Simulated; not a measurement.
# MnO2 (model structure): convergence and level of theory in optics, part 2 of 2

How far do the settings move the optical read-outs of MnO2 (model structure)? The structure is a model built here, which may or may not match a known phase.

DFT, PBE+U, plane-wave PAW, default files, scalar-relativistic, independent-particle optical response without local fields.

So far. Step 4 (Settings drawn wide): The static polarisability goes from 3.21 to 3.26 Å, the least direct gap goes from 2.07 to 2.05 eV, the onset goes from 2.07 to 2.05 eV and the strongest peak stays at 4.85 eV, at 5.0 times the base run's time. Step 5 (Sum at the mesh points, 18×18×1): The static polarisability stays at 3.21 Å and the least direct gap stays at 2.07 eV, in 55 % of the base run's time.

## Step 7: Open boundary along the normal

A sheet's results per area should not hang on the cell's height; this step tests that.

Contents of input.yaml:

```yaml
crystal:
  lattice:
    - [2.919130445, 0.0, 0.0]
    - [1.4595652225, 2.5280411223, 0.0]
    - [0.0, 0.0, 16.9]
  atoms:
    - { symbol: Mn, position: [0.3333333333, 0.3333333333, 0.5], spin: 4.0 }
    - { symbol: O, position: [0.0, 0.0, 0.5563435715] }
    - { symbol: O, position: [0.6666666667, 0.6666666667, 0.4436564285] }
  periodic: [true, true, false]
magnetization:
  spin_polarized: true
kpoints:
  mp_grid: { grid: [10, 10, 1] }
scf:
  occupations: { method: gaussian, width: 0.02 }
hamiltonian:
  xc: pbe
  pseudopotentials: { kind: paw }
  hubbard: [{ species: Mn, l: d, u_eff: 3.9 }]
output:
  optics:
    e_range: [0, 20]
    de: 0.05
    sigma: 0.1
    nscf_kmesh: { grid: [18, 18, 1] }
    bands: { spectra_wanted_up_to: 20 }
```

Started as:

```bash
$ dft run input.yaml --threads 4 --pin off --max-ram 8192MiB --backend cpu --events-out ev --progress --plain --runs-dir out
```

Numbers of over 12 decimals in the logs are rounded to 6 here.

What it wrote:

```text
[...]
Crystal: 3 atoms, lattice volume = 203.744 Å³
Basis set: ecut = 420 eV, 3945 PW (Γ)
Bands: 20, of which v1, the nominal top of the filled ones, is band 14 counted from 1 (13 counted from 0)
[...]
k-points: 14 of 100
[...]
SCF 1 converged in 17 iterations: F = -5031.212585 eV  dr2 = 8.15e-12
[...]
SCF converged after 17 iterations
Magnetization: 3.0000 μB (15.0000 up, 12.0000 down)
[...]
Free energy (F): -5031.212585 eV
[...]
Fermi energy:    -7.360619 eV
[...]
(head of the table of spectra)
# eps_inf(xx yy zz) = 2.462315 2.462315 1.710792
# eps_inf_bands = all
# eps_inf_summed_bands(xx yy zz) = 2.438093 2.438093 1.685027
# eps_inf_completed(xx yy zz) = 2.462315 2.462315 1.710792
# k_sum = mesh_cells
# eps2_relative_error = 0.0008
# eps_inf_relative_error = 0.0041
# f_sum_n_eff(xx yy zz) = 12.337173 12.337173 11.954264 of n_electrons = 27.000000
# f_sum_n_eff_momentum_only(xx yy zz) = 9.502515 9.502515 9.380033
# n_bands = 61
# n_bands_set_by = photon_energy
# valid_up_to_ev = 27.122596
# evaluated_top_ev = 114.250000
# all_electron_strengths = true
# band_completion = completed
# lanczos_steps = 7
# wanted_up_to_ev = 20.000000
# change_inside_cells = 0.0005 (estimated)
```

Run time: 22 s. Hardware: 4 threads of Intel Xeon 6975P-C (Granite Rapids), shared host; peak memory 1.4 GiB.

Read-outs, printed or worked out from the files:

```
static polarisability along x                         : 3.213 Å
onset (0.5 % absorbance, or the direct gap if higher) : 2.072 eV
strongest absorbance peak                             : 16.53 eV
peak absorbance                                       : 11.93 %
bands summed                                          : 61
spectra valid up to                                   : 27.12 eV
program's estimate of the k-sum error in Im epsilon   : 0.08 %
electrons in the f-sum                                : 12.34
```

The absorbance of the free sheet has structure finer than the step of the table below, so its rows give means over 0.5 eV, whole bins alone (the curve runs from 0 to 20 eV). Peaks (eV: height): base run 2.75: 10.8, 3.50: 10.7, 4.85: 11.8, 5.25: 9.88, 5.90: 10.2, 6.95: 7.59, 16.50: 11.3; open boundary along the normal 2.75: 10.8, 3.50: 10.7, 4.85: 11.8, 5.25: 9.88, 5.90: 10.2, 6.95: 7.59, 16.55: 11.8.

The runs together. Table of absorbance of the free sheet by photon energy; means over each step:

```tsv
photon energy (eV)	base run (%)	open boundary along the normal (%)
1.5	0	0
2.0	2.58	2.58
2.5	6.01	6.01
3.0	8.39	8.39
3.5	9.06	9.06
4.0	6.12	6.12
4.5	5.98	5.98
5.0	9.66	9.66
5.5	8.22	8.22
6.0	9.25	9.25
6.5	5.93	5.93
7.0	6.75	6.75
7.5	4.31	4.30
8.0	4.15	4.16
8.5	4.23	4.26
9.0	1.63	1.55
9.5	0.953	0.879
10.0	0.767	1.09
10.5	1.25	1.18
11.0	1.61	1.31
11.5	1.52	1.52
12.0	1.52	1.69
12.5	1.66	1.80
13.0	2.15	2.09
13.5	2.29	2.21
14.0	2.64	2.57
14.5	3.18	3.14
15.0	3.92	4.02
15.5	5.10	5.03
16.0	6.16	6.14
16.5	9.31	9.52
17.0	7.51	7.35
17.5	7.31	7.50
18.0	7.25	6.95
18.5	7.46	7.43
19.0	6.48	6.38
19.5	6.31	7.14
```

The static polarisability stays at 3.21 Å, the least direct gap stays at 2.07 eV, the onset stays at 2.07 eV and the strongest peak, at 4.85 eV before, now lies at 16.5 eV (another peak of like height takes the lead), at 1.8 times the base run's time.

## Step 8: Functional PBEsol

The cell stays as it is, so only the potential changes with the functional.

This step: DFT, PBEsol+U, plane-wave PAW, default files, scalar-relativistic, independent-particle optical response without local fields.

Edit input.yaml of step 7 so:

```diff
@@ -9,3 +9,2 @@
     - { symbol: O, position: [0.6666666667, 0.6666666667, 0.4436564285] }
-  periodic: [true, true, false]
 magnetization:
@@ -17,3 +16,3 @@
 hamiltonian:
-  xc: pbe
+  xc: pbesol
   pseudopotentials: { kind: paw }
```

What it wrote:

```text
[...]
Crystal: 3 atoms, lattice volume = 124.717 Å³
Basis set: ecut = 420 eV, 2421 PW (Γ)
Bands: 20, of which v1, the nominal top of the filled ones, is band 14 counted from 1 (13 counted from 0)
[...]
k-points: 14 of 100
[...]
SCF 1 converged in 17 iterations: F = -4987.784592 eV  dr2 = 1.87e-13
[...]
SCF converged after 17 iterations
Magnetization: 3.0000 μB (15.0000 up, 12.0000 down)
[...]
Free energy (F): -4987.784592 eV
[...]
Fermi energy:    -3.358317 eV
[...]
(head of the table of spectra)
# eps_inf(xx yy zz) = 3.443074 3.443074 2.169837
# eps_inf_bands = all
# eps_inf_summed_bands(xx yy zz) = 3.403750 3.403750 2.128277
# eps_inf_completed(xx yy zz) = 3.443074 3.443074 2.169837
# k_sum = mesh_cells
# eps2_relative_error = 0.0008
# eps_inf_relative_error = 0.0041
# f_sum_n_eff(xx yy zz) = 12.405082 12.405082 12.050016 of n_electrons = 27.000000
# f_sum_n_eff_momentum_only(xx yy zz) = 9.584144 9.584144 9.471811
# n_bands = 48
# n_bands_set_by = photon_energy
# valid_up_to_ev = 27.107582
# evaluated_top_ev = 113.400000
# all_electron_strengths = true
# band_completion = completed
# lanczos_steps = 7
# wanted_up_to_ev = 20.000000
# change_inside_cells = 0.0010 (estimated)
```

The job ended after 13 s (4 threads; peak memory 1 GiB; 47 s of CPU time).

Numbers from this step:

| Quantity | Value |
| --- | --- |
| absolute magnetization | 3.650 μB |
| site moments | 2.867, -0.1456, -0.1456 μB |
| static polarisability along x | 3.286 Å |
| onset (0.5 % absorbance, or the direct gap if higher) | 2.035 eV |
| strongest absorbance peak | 16.40 eV |
| peak absorbance | 11.98 % |
| least direct gap on the mesh | 2.035 eV |
| bands summed | 48 |
| spectra valid up to | 27.11 eV |
| electrons in the f-sum | 12.41 |

The absorbance of the free sheet has structure finer than the step of the table below, so its rows give means over 0.5 eV, whole bins alone (the curve runs from 0 to 20 eV). Peaks (eV: height): base run 2.75: 10.8, 3.50: 10.7, 4.85: 11.8, 5.25: 9.88, 5.90: 10.2, 6.95: 7.59, 16.50: 11.3; functional PBEsol 2.70: 10.8, 3.45: 10.3, 4.25: 6.79, 4.90: 11.2, 5.90: 10.2, 6.95: 7.98, 16.40: 12.0.

The runs together. The absorbance of the free sheet by photon energy; means over each step:

```tsv
photon energy (eV)	base run (%)	functional PBEsol (%)
1.5	0	4.3e-5
2.0	2.58	2.92
2.5	6.01	6.67
3.0	8.39	8.12
3.5	9.06	8.88
4.0	6.12	6.05
4.5	5.98	5.68
5.0	9.66	9.39
5.5	8.22	8.17
6.0	9.25	9.11
6.5	5.93	6.14
7.0	6.75	7.08
7.5	4.31	4.50
8.0	4.15	4.09
8.5	4.23	4.33
9.0	1.63	2.10
9.5	0.953	1.09
10.0	0.767	0.842
10.5	1.25	1.26
11.0	1.61	1.65
11.5	1.52	1.56
12.0	1.52	1.57
12.5	1.66	1.71
13.0	2.15	2.22
13.5	2.29	2.25
14.0	2.64	2.69
14.5	3.18	3.34
15.0	3.92	4.36
15.5	5.10	5.49
16.0	6.16	6.77
16.5	9.31	9.56
17.0	7.51	7.58
17.5	7.31	7.22
18.0	7.25	7.14
18.5	7.46	7.44
19.0	6.48	6.40
19.5	6.31	6.28
```

The static polarisability goes from 3.21 to 3.29 Å, the least direct gap goes from 2.07 to 2.03 eV, the onset goes from 2.07 to 2.03 eV and the strongest peak, at 4.85 eV before, now lies at 16.4 eV (another peak of like height takes the lead), at about the same cost.

## Step 9: Runs side by side

Missteps, static runs and runs along another axis are left out of this table.

Times are for 4 threads of Intel Xeon 6975P-C (Granite Rapids), shared host. The series side by side:

```tsv
no.	run	static polarisability along x (Å)	least direct gap on the mesh (eV)	time	memory (GiB)
1	spectrum	3.213	2.072	12 s	1.0
2	settings drawn wide	3.256	2.050	61 s	3.2
3	sum at the mesh points, 18×18×1 (k not converged)	3.212	2.072	6.7 s	0.78
4	open boundary along the normal	3.213	2.072	22 s	1.4
5	functional PBEsol	3.286	2.035	13 s	1.0
```

## Step 10: Results

| Quantity | Value |
| --- | --- |
| static polarisability along x | 3.21 Å |
| onset (0.5 % absorbance, or the direct gap if higher) | 2.07 eV |
| strongest absorbance peak | 4.85 eV |
| peak absorbance | 11.8 % |

In words: The static polarisability, missteps apart, moves most in “functional PBEsol” (+2 %) and “settings drawn wide” (+1 %). It changes by under 1 % in “sum at the mesh points, 18×18×1” and “open boundary along the normal”. Lines 0.1 eV wide carry a tail of absorption under the direct gap, past the threshold already at 1.94 eV. Across the runs of step 9 the static polarisability along x runs from 3.21 Å (sum at the mesh points, 18×18×1 (k not converged)) to 3.29 Å (functional PBEsol), while the wall time spans a factor of 9.1. Excitons and phonon-assisted transitions are missing, and so are local fields. In the base run ε includes the program's bounded estimate of what the bands above those summed add. The magnetic state comes from one start and need not be the lowest. In the base run the cell is 16.9 Å high, and the in-plane polarisability is (ε − 1) times that height over 4π; a run in another cell uses its own height.

[Logs are printed without paths, hosts, clocks, repeated set-up lines and the standing remarks that a program may print on its own settings, such as how far it seeks lower states.]

[Hosts, paths, dates, database ids (printed as entryN), source tags and the programs' standing remarks are cut or masked in the printed files.]
